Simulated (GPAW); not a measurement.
A GW chain in GPAW: P2Ru (Pnnm). The structure is orthorhombic, space group Pnnm (No. 58). The conventional cell has a = 5.117 Å, b = 5.891 Å, c = 2.871 Å, α = 90.00°, β = 90.00°, γ = 90.00°. P has 1 P at 2.23 Å and 3 Ru at 2.35 to 2.37 Å nearest. Nearest to Ru lie 6 P at 2.35 to 2.37 Å. Farther neighbours are not listed. The calculation used DFT, LDA, plane waves, PAW (and 1 further level or step) in GPAW 26.7.0, with cutoff 450 eV, GPAW PAW setups 1.2.1 data release, 4×4×6 k-mesh, nbands 112 in one of its runs. The LDA gap is 0.44 eV, indirect, the G0W0 gap on the mesh is 0.75 eV and the G0W0 gap over the zone (rigid shift) is 0.65 eV. The GW settings are 4×4×6 mesh, 102 bands, screening to 65 eV, Godby-Needs plasmon pole and the known limits are not at the basis limit; no spin polarisation; d states lean on the start; no spin-orbit coupling; coarse k mesh. It took 4 runs, 3 min in all on 8 MPI ranks of Arm Neoverse V2, shared host (the runs of this entry). G0W0 moves the gap on the mesh from 0.53 eV to 0.75 eV (+0.22 eV), with Z of 0.76 and 0.78 at the edges. The mesh misses the band edges by 0.09 eV in all; a rigid shift gives 0.65 eV for the zone. The cell and positions come from the Crystallography Open Database and are kept as given unless a step says otherwise. Limits: no spin polarisation; no spin-orbit coupling. Bands and cutoff are finite, so the gap is not at the basis limit. The miss can reach some tenths of an eV and take either sign; the mesh is an error of its own. The 4×4×6 mesh is coarse for this cell, which bears on the long-range parts of exchange and screening. The runs have no spin polarisation. For a closed low-spin shell that is the natural state; where a d or f shell is open it is a constraint, and the gap is then not the crystal's own.

```
P Ru
1.0
     5.11690    0.00000    0.00000
     0.00000    5.89150    0.00000
     0.00000    0.00000    2.87090
P Ru
4 2
Direct
  0.16170 0.37270 0.00000
  0.83830 0.62730 0.00000
  0.66170 0.12730 0.50000
  0.33830 0.87270 0.50000
  0.00000 0.00000 0.00000
  0.50000 0.50000 0.50000
```

[Paths, hosts, dates, memory and timing lines, banners, echoed tables and standing remarks are left out of the program output.]

[Logs are printed without paths, hosts, clocks, repeated set-up lines and the standing remarks that a program may print on its own settings, such as how far it seeks lower states.]

[Runs of the session that timed out or met a known fault of the program may be left out.]

[Hosts, paths, dates, database ids (printed as entryN), source tags and the programs' standing remarks are cut or masked in the printed files.]
